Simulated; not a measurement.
# Y_Al (−1) in a 72-atom cell of AlN (P6_3mc), part 2 of 2

How does the lattice of AlN (P6_3mc) respond to Y_Al at charge −1, and which states lie at the filling edge? The model is a cell of 72 host atoms with 1 Al taken out and 1 Y put in.

Plane-wave PAW DFT, r2SCAN; relaxation and single points of a defect supercell at fixed charge in a uniform background.

So far: The starting structure; Relaxation, r2SCAN.

## (3) Single point on the relaxed structure

Level of this step: plane-wave PAW DFT, r2SCAN; single point of a charged defect supercell on the structure relaxed with r2SCAN; PAW set soft_1.

Defect states can disperse in a cell of this size, so the energy is taken again at a 2×2×2 shifted mesh, on the relaxed structure. This run also reports how far each state near the gap is spread, and the spin density at the nuclei.

The sampling is now a 2×2×2 shifted mesh.

The input, qm1_M1.point/input.yaml:

```yaml
crystal:
  checkpoint: "../qm1_M1.relax.run"
  host: checkpoint
total_charge: -1
basis:
  ecutwfc: 500
  xc_grid: 2
hamiltonian:
  xc: r2scan
  pseudopotentials: { kind: paw, paw: { folder: soft_1 } }
kpoints:
  mp_grid: { grid: [2, 2, 2], shift: [0.5, 0.5, 0.5] }
magnetization:
  spin_polarized: true
  initial_magnetization: 1
  spin_locking: { lock_magnetization: hard }
scf:
  occupations: { method: fermi_dirac, width: 0.01 }
  max_iter: 60
output:
  forces: true
  eigenvalues: true
  charged_corrections:
    epsilon: [4.49, 4.49, 4.72]
    static_epsilon: [8.15, 8.15, 9.65]
    defect_position: [0.444444, 0.555556, 0.499602]
  eigenstates: { localisation: true }
  populations: true
  efg: {}
  band_densities: [{ bands: [v1, v1] }, { bands: [c1, c1] }]
  write_density: true
  write_potential: true
  volumetric_format: npy
checkpoint:
  read: "../qm1_M1.relax.run"
  write: "../qm1_M1.point.run"
  compress: false
  write_wavefunctions: false
  write_every: 100000
```

Command:

```
$ dft run input.yaml --threads 4 --pin off --max-ram 7536MiB --backend cpu --events-out ev --progress --plain --runs-dir out
```

Numbers of over 12 decimals in the logs are rounded to 6 here.

Log:

```text
[...]
crystal.checkpoint: the structure is that of <dir>, a `relax` run, at its step 11: its result, under r2scan at a charge of -1 e; 72 atoms read, 0 with a starting moment; crystal.structure_sha256 for this input is
Y: output.efg is read without spin–orbit coupling, which moves field gradients at and beside such atoms by some per cent and up to a factor of two; PAW files take it under magnetization.noncollinear and magnetization.spin_orbit
[...]
Crystal: 72 atoms, lattice volume = 748.907 Å³
Basis set: ecut = 500 eV, 18913 PW (Γ), exchange–correlation on 144×144×150 points (8 copies of the dense FFT grid, shifted against one another)
Bands: 221, of which v1, the nominal top of the filled ones, is band 149 counted from 1 (148 counted from 0)
Symmetry: 1 space group operations
[...]
k-points: 4 of 8 (time reversal used)
[...]
Stability of the state it starts from, as read at its close in the collinear treatment: not read, because the mixer in use, unlike msr1, does not test its closes by its own steps (another_mixer); its run was given moments
Starting moments: Σ|m| = 1 μB on 72 of 72 sites; this step starts from the density that it was given
[...]
SCF iter  10: F=-36730.956695 eV  HF=-36730.956695 eV  |F-HF|=2.76e-10  |Δ(HF+E_count)|=   1.49e-9  Δρ=4.40e-7 (↑4.40e-7 ↓4.36e-7)  dr2=3.92e-9  dr2_τ=4.39e-11  dr2_m=9.62e-11  M=1.000 μB ∫|m|=1.078 μB  ethr=5.42e-12  ⟨swp⟩=6.0  Hψ=6993  notcnv=0
SCF 1 converged in 10 iterations: F = -36730.956695 eV  dr2 = 3.92e-9
[...]
this state was not tested for a lower state beside it, because the mixer in use, unlike msr1, does not test its closes by its own steps (another_mixer; see scf.mixing.algorithm and scf.lower_state_search)
SCF converged after 10 iterations
Magnetization: 1.0000 μB (149.0000 up, 148.0000 down)
Absolute magnetization: 1.0811 μB (∫|ρ↑−ρ↓|, with the PAW one-centre terms)
[...]
Per-site moments (μB) at R_I (Å): [(0.000862677, 0.770202), (0.015534, 0.769567), (0.044801, 0.761543), [... 69 left out ...]
Free energy (F): -36730.956695 eV
[...]
Internal energy: -36730.956695 eV  (E = F + TS)
E sigma→0 (E₀):  -36730.956695 eV
Fermi energy:    12.111544 (↑ 12.142678, ↓ 10.108925) eV
[...]
--- Forces (eV/Å), atoms counted from 1 ---
  atom   1  Al     0.02242331    -0.02617505    -0.02108022
  atom   2  Al     0.00759130     0.00835714    -0.01864143
  [... 8 atoms left out ...]
  atom  11  N      0.04641438    -0.02591976     0.00911241
  [... 1 atom left out ...]
  atom  13  Al     0.02118295    -0.01190254    -0.00745356
  [... 12 atoms left out ...]
  atom  26  Al    -0.01165685    -0.00473562    -0.01673714
  [... 7 atoms left out ...]
  atom  34  Y     -0.01013507     0.01217303    -0.02845690
  atom  35  N      0.01103177     0.02092243     0.04554910
  atom  36  N     -0.05374420     0.02970857     0.03609030
  atom  37  Al     0.03926285    -0.03177286    -0.02126656
  [... 2 atoms left out ...]
  atom  40  N     -0.04407025     0.01688706     0.00835379
  [... 2 atoms left out ...]
  atom  43  N      0.03062263    -0.03400798     0.02276547
  [... 29 atoms left out ...]
  max |Σ_I F_I| component: 3.19e-2 eV/Å
--- PAW observables at the nuclei: V_zz in 10²¹ V/m², potentials from the cell's mean, atoms counted from 1 ---
  [... 2 lines on atoms farther from the defect left out ...]
  atom   2  Al V_zz =    +1.095941   η = 0.3146   by run symmetry: allowed
            electrostatic potential = -1231.489016 V   contact ρ = 10107.819583 e/Å³   contact ρ_s (e/Å³): all electrons +0.317316, valence +0.301274
  [... 16 lines on atoms farther from the defect left out ...]
  atom  11  N  V_zz =    -2.798079   η = 0.2376   by run symmetry: allowed
[...]
atom  13  Al V_zz =    -0.992517   η = 0.2369   by run symmetry: allowed
[...]
atom  26  Al V_zz =    +1.097628   η = 0.3093   by run symmetry: allowed
[...]
atom  34  Y  V_zz =    -8.860895   η = 0.3298   by run symmetry: allowed
[...]
atom  35  N  V_zz =    -2.831892   η = 0.2403   by run symmetry: allowed
[...]
atom  36  N  V_zz =    +0.442436   η = 0.0192   by run symmetry: allowed
[...]
atom  37  Al V_zz =    -1.046978   η = 0.1187   by run symmetry: allowed
[...]
atom  40  N  V_zz =    -2.247844   η = 0.1868   by run symmetry: allowed
[...]
atom  43  N  V_zz =    -2.683007   η = 0.0545   by run symmetry: allowed
[...]
F Makov-Payne    = n/a  (the rows are of the electrons' constant alone; dft place-levels tells what screens the charge)
[...]
--- Band table (eV; the first three rows and the last of 8) ---
[...]
[... further k-points left out ...]
--- Löwdin populations: 72 sites ---
  site symbol       q [e]    m [muB]
     0     Al      1.8666     0.0049
     1     Al      1.9836     0.1609
  [... 8 atoms left out ...]
    10      N      6.0078     0.0217
  [... 1 atom left out ...]
    12     Al      1.8831     0.0036
  [... 12 atoms left out ...]
    25     Al      1.9834     0.1602
  [... 7 atoms left out ...]
    33      Y     10.1657     0.2522
    34      N      6.0073     0.0210
    35      N      6.0503    -0.0006
    36     Al      1.8829     0.0033
  [... 2 atoms left out ...]
    39      N      6.0221     0.0091
  [... 2 atoms left out ...]
    42      N      6.0472     0.0321
  [... 29 atoms left out ...]
  spilling = 0.008509 (of n_electrons = 297.000000)
--- Band densities, each state counted as filled ---
  window                                       electrons  max residual (eV)  cut levels
  bands: [v1, v1]                    1.000000 + 1.000000             2.9e-4           0
  bands: [c1, c1]                    1.000000 + 1.000000             2.6e-4           0
```

Run time: 3.8 min. Hardware: 4 threads of Arm Neoverse V1, shared host; peak memory 4.7 GiB; 15 min of CPU time.

Under r2SCAN at a 2×2×2 shifted mesh the largest force component on this structure is 0.08 eV/Å.

States next to the filling edge at the first k-point, on the run's own zero (eigenstates.tsv). The participation number counts the atoms that a state is spread over, of 72; bands count from 0.

```csv
spin,band,energy (eV),occupation,participation,largest share on,share
down,142,6.783,1.00,36.6,N3,0.06
down,143,6.854,1.00,37.4,N11,0.06
down,144,6.977,1.00,27.2,N43,0.10
down,145,7.070,1.00,8.0,N40,0.32
down,146,7.361,1.00,9.9,N43,0.20
down,147,7.553,1.00,7.3,N35,0.27
down,148,12.828,0.00,21.9,Y34,0.17
down,149,12.924,0.00,18.8,Y34,0.19
down,150,13.111,0.00,27.3,Y34,0.15
down,151,13.182,0.00,51.6,Y34,0.07
down,152,13.254,0.00,59.9,Y34,0.04
up,143,6.837,1.00,37.8,N11,0.06
up,144,6.958,1.00,29.1,N43,0.10
up,145,7.051,1.00,8.3,N40,0.31
up,146,7.329,1.00,10.4,N43,0.19
up,147,7.525,1.00,7.3,N35,0.27
up,148,11.552,1.00,10.0,Y34,0.20
up,149,12.829,0.00,17.9,Y34,0.20
up,150,12.983,0.00,17.6,Y34,0.20
up,151,13.075,0.00,31.8,Y34,0.14
up,152,13.177,0.00,47.1,Y34,0.09
up,153,13.244,0.00,58.4,Y34,0.05
```

Under r2SCAN at the first k-point of a 2×2×2 shifted mesh, the highest filled state is spin up, spread over 10 of 72 atoms, and the lowest empty one, 1.28 eV above it, is spin down, spread over 22 of 72 atoms.

Löwdin populations of the atoms near the centre, and their excess over far atoms of the same element, which can also hold differences between inequivalent host sites (the log counts sites from 0):

```csv
atom,distance from the centre (Å),electrons,excess
Y34,0.06,10.166,-
N11,2.18,6.008,-0.071
N35,2.18,6.007,-0.072
N43,2.19,6.047,-0.032
N40,2.19,6.022,-0.057
Al2,3.03,1.984,0.114
Al26,3.03,1.983,0.113
N36,3.04,6.050,-0.029
```

The largest moments in the atoms' spheres: Y34 0.07, N3 0.04, N8 0.03, N32 0.03, N11 0.02, N35 0.02 μB.

Contact couplings A = (2/3) μ0 ge μB gN μN ρs / (2S h), for each element's most abundant magnetic isotope:

```csv
atom,isotope,distance from the centre (Å),contact spin density (e/Å³),A (MHz)
Al26,27Al,3.03,0.320,55.3
Al2,27Al,3.03,0.317,54.8
N3,14N,3.72,0.825,39.5
Al53,27Al,5.35,0.217,37.5
Al29,27Al,5.35,0.214,36.9
Y34,89Y,0.06,1.07,-34.9
N8,14N,3.69,0.546,26.1
N32,14N,3.69,0.536,25.7
Al18,27Al,5.37,0.142,24.5
Al45,27Al,3.15,0.109,18.9
```

Spin density in the ac plane at fractional y = 0.556, through the centre, with atoms of Al and N and Y within 0.45 Å of it.

Ten even steps from '_' (-0.28 × 1e-2 e/Å³) to '@' (2.39 × 1e-2 e/Å³), each cell a mean:
```
....................................................
....................................................
....................................................
....................________........................
..................____________......................
................______________......................
................__....==--..____....................
................__..::==--..____....................
................__....::::..........................
....................--====::........................
................::==%%@@@@##--......................
................--##@@++##@@++::....................
............__..::++--..::====::....................
......::::::..__..::..____..........::::::..........
......::----::..__....____....__..::----::..........
........::--::..................::::::::............
............::....................::................
......................____..........................
....::--::..........________..........::--..........
......::::............____............::............
....................................................
....................................................
....................................................
....................................................
```
Columns run along a (9.3 Å), rows up along c (10.0 Å). Atoms in or near the plane, at fractional coordinates: Al at (0.11, 0.50), N at (0.11, 0.19), Al at (0.11, 0.00), N at (0.11, 0.69), Y at (0.44, 0.50), N at (0.45, 0.19), Al at (0.44, 0.00), N at (0.45, 0.72), Al at (0.78, 0.50), N at (0.78, 0.19), Al at (0.78, 0.00), N at (0.78, 0.69).

Electrostatic potential energy in the ac plane at fractional y = 0.556, through the centre, with atoms of Al and N and Y within 0.45 Å of it. With pseudopotentials it is smooth inside the atoms' cores, unlike the true potential.

Ten even steps from '_' (-40 eV) to '@' (11 eV), each cell a mean:
```
####%%@@####@@@@@@####@@%%**%%@@@@%%##%%@@%%**%%@@@@
@@##****##%%@@@@@@%%##****##@@@@@@@@%%******%%@@@@@@
@@@@%%%%@@@@@@@@@@@@@@%%%%@@@@@@@@@@@@%%%%%%@@@@@@@@
@@@@@@@@@@@@@@@@@@@@@@@@@@@@@@@@@@@@@@@@@@@@@@@@@@@@
@@@@@@@@@@@@%%%%%%@@@@%%@@@@@@%%%%%%@@@@@@@@@@@@%%%%
%%@@####%%@@%%##%%%%**::--##%%####%%@@%%##%%@@%%####
%%**::..==%%%%%%%%%%--____++%%%%%%%%##::__--##%%##%%
@@++____--%%@@@@@@@@**::--##@@@@@@@@##..__..##@@@@@@
@@%%++==##@@@@@@@@@@@@%%%%@@@@@@@@@@@@**==**@@@@@@@@
@@%%####%%@@@@@@@@%%##****%%@@@@@@@@@@%%##%%@@@@@@@@
%%**####**%%@@@@%%**::__..--##@@@@@@##**######%%@@@@
####@@@@####@@@@%%==______..**@@@@%%**%%@@@@**%%@@@@
####@@@@####@@@@%%==______..**@@@@%%##%%@@%%**%%@@@@
@@##****##%%@@@@@@##--..::++%%@@@@@@%%##****%%@@@@@@
@@@@%%%%@@@@@@@@@@@@%%####%%@@@@@@@@@@@@%%%%@@@@@@@@
@@@@@@@@@@@@@@@@@@@@@@@@@@@@@@@@@@@@@@@@@@@@@@@@@@@@
@@@@@@@@@@@@%%%%@@@@@@@@@@@@@@%%%%@@@@@@@@@@@@%%%%%%
%%@@%%%%@@@@%%##%%@@%%**##%%@@####%%@@%%##%%@@%%####
%%**::..++%%%%##%%%%==__..**%%%%##%%%%==..--##%%##%%
@@==____--@@@@%%@@%%--__..++@@@@%%@@##::__..##@@@@@@
@@##====##@@@@@@@@@@##++++%%@@@@@@@@@@**--++%%@@@@@@
@@%%####%%@@@@@@@@@@%%####%%@@@@@@@@@@%%##%%@@@@@@@@
%%**####**%%@@@@@@##**####**%%@@@@@@##**######@@@@@@
####@@@@####@@@@@@##%%@@@@####@@@@%%**%%@@@@**%%@@@@
```
Columns run along a (9.3 Å; values clipped at the 3rd and 97th percentile), rows up along c (10.0 Å). Atoms in or near the plane, at fractional coordinates: Al at (0.11, 0.50), N at (0.11, 0.19), Al at (0.11, 0.00), N at (0.11, 0.69), Y at (0.44, 0.50), N at (0.45, 0.19), Al at (0.44, 0.00), N at (0.45, 0.72), Al at (0.78, 0.50), N at (0.78, 0.19), Al at (0.78, 0.00), N at (0.78, 0.69).

Valence density in the ac plane at fractional y = 0.556, through the centre, with atoms of Al and N and Y within 0.45 Å of it. It is the smooth field of the valence electrons, not physical close to the nuclei.

Values in e/Å³, 13 rows by 16 columns, each cell a mean:
```
0.3 0.1 0.1 0.4 0.5 0.4 0.2 0.1 0.3 0.5 0.5 0.2 0.1 0.2 0.4 0.5
0.2 0.1 0.1 0.2 0.2 0.2 0.1 0.1 0.2 0.2 0.2 0.1 0.1 0.1 0.2 0.3
0.2 0.4 0.4 0.2 0.1 0.2 0.7 1.0 0.5 0.2 0.1 0.3 0.4 0.3 0.2 0.1
0.7 2.4 2.3 0.6 0.2 0.5 2.2 3.2 1.2 0.3 0.3 1.3 2.7 1.6 0.4 0.2
0.5 2.0 1.9 0.5 0.1 0.2 0.8 1.2 0.5 0.1 0.2 1.0 2.3 1.3 0.3 0.1
0.2 0.3 0.3 0.2 0.1 0.2 1.3 1.8 0.7 0.1 0.1 0.2 0.3 0.3 0.1 0.1
0.3 0.1 0.1 0.3 0.3 0.6 2.8 3.2 1.8 0.3 0.3 0.2 0.1 0.1 0.4 0.4
0.3 0.1 0.2 0.3 0.4 0.3 0.9 1.4 0.5 0.3 0.4 0.3 0.1 0.2 0.4 0.4
0.1 0.1 0.1 0.2 0.2 0.1 0.1 0.2 0.1 0.2 0.2 0.1 0.1 0.1 0.2 0.2
0.4 1.1 1.0 0.3 0.1 0.3 1.0 1.4 0.6 0.2 0.2 0.5 1.2 0.8 0.3 0.2
0.9 3.0 2.6 0.6 0.2 0.4 2.1 3.1 1.2 0.2 0.3 1.3 3.2 2.1 0.4 0.2
0.3 1.0 0.9 0.3 0.1 0.2 0.6 0.9 0.4 0.1 0.1 0.5 1.1 0.7 0.2 0.1
0.2 0.1 0.1 0.2 0.2 0.2 0.1 0.1 0.2 0.2 0.2 0.2 0.1 0.1 0.2 0.2
```
Columns run along a (9.3 Å), rows up along c (10.0 Å). Atoms in or near the plane, at fractional coordinates: Al at (0.11, 0.50), N at (0.11, 0.19), Al at (0.11, 0.00), N at (0.11, 0.69), Y at (0.44, 0.50), N at (0.45, 0.19), Al at (0.44, 0.00), N at (0.45, 0.72), Al at (0.78, 0.50), N at (0.78, 0.19), Al at (0.78, 0.00), N at (0.78, 0.69).

From the caveats of place-levels on the r2SCAN run of this state at a 2×2×2 shifted mesh, each cut to its opening words:

- charge −1 (1 μB): its displacements don't fall off away from the defect: farther atoms stand 0.024 Å off the host's places
- charge −1 (1 μB): flagged: stability check not made

## (4) What came out

| Quantity | Value |
| --- | --- |
| charge | −1 |
| total moment | 1.00 μB, locked in the input |
| energy gained in the first finished relaxation of this state as set up | 6.29 eV, from the randomly displaced start |
| largest displacement from the ideal sites | 0.31 Å |
| neighbours of Y34 | N 2.15, N 2.15, N 2.22, N 2.23, Al 2.99, Al 2.99, N 3.00 Å |
| move of Y34 off its site | 0.06 Å |
| highest filled state at the first k-point | spin up, spread over 10 of 72 atoms |
| lowest empty state at the first k-point | 1.28 eV above it, spin down, spread over 22 of 72 atoms |
| largest contact hyperfine coupling | 55 MHz (27Al, Al26) |

In words: At charge −1 the cell relaxes by 6.29 eV from its start (a figure that depends in part on that start) in its first finished relaxation; after the last one (r2SCAN) atoms stand up to 0.31 Å from the ideal sites; at the first k-point the highest filled state is spread over 10 of 72 atoms and the lowest empty one lies 1.28 eV above it. place-levels (r2SCAN) holds charge −1 at 1 μB, and puts (0/−1) at 5.21 eV above the valence top, with a gap of 4.88 eV. The energy fell by 6.295 eV from the randomly displaced start; against the sites as typed, N35 ends farthest off, by 0.31 Å, once the mean shift is taken out. Against a neutral run at the same places, place-levels reads the difference in charge as narrow (1.17 Å where it is widest against the cell, wide from 1.40 Å); the carrier so read can be that of either run. Keep in mind: r2SCAN makes the gap too small and tends to spread out bound carriers.

[Logs are printed without paths, hosts, clocks, repeated set-up lines and the standing remarks that a program may print on its own settings, such as how far it seeks lower states.]

[Hosts, paths, dates, database ids (printed as entryN), source tags and the programs' standing remarks are cut or masked in the printed files.]

[A defect's name tells the site on which it was built; relaxed atoms can leave that site.]

[For some hosts the program warned that the k-mesh of the response run may be too coarse for force constants and the static dielectric constant; such warnings are not shown here.]
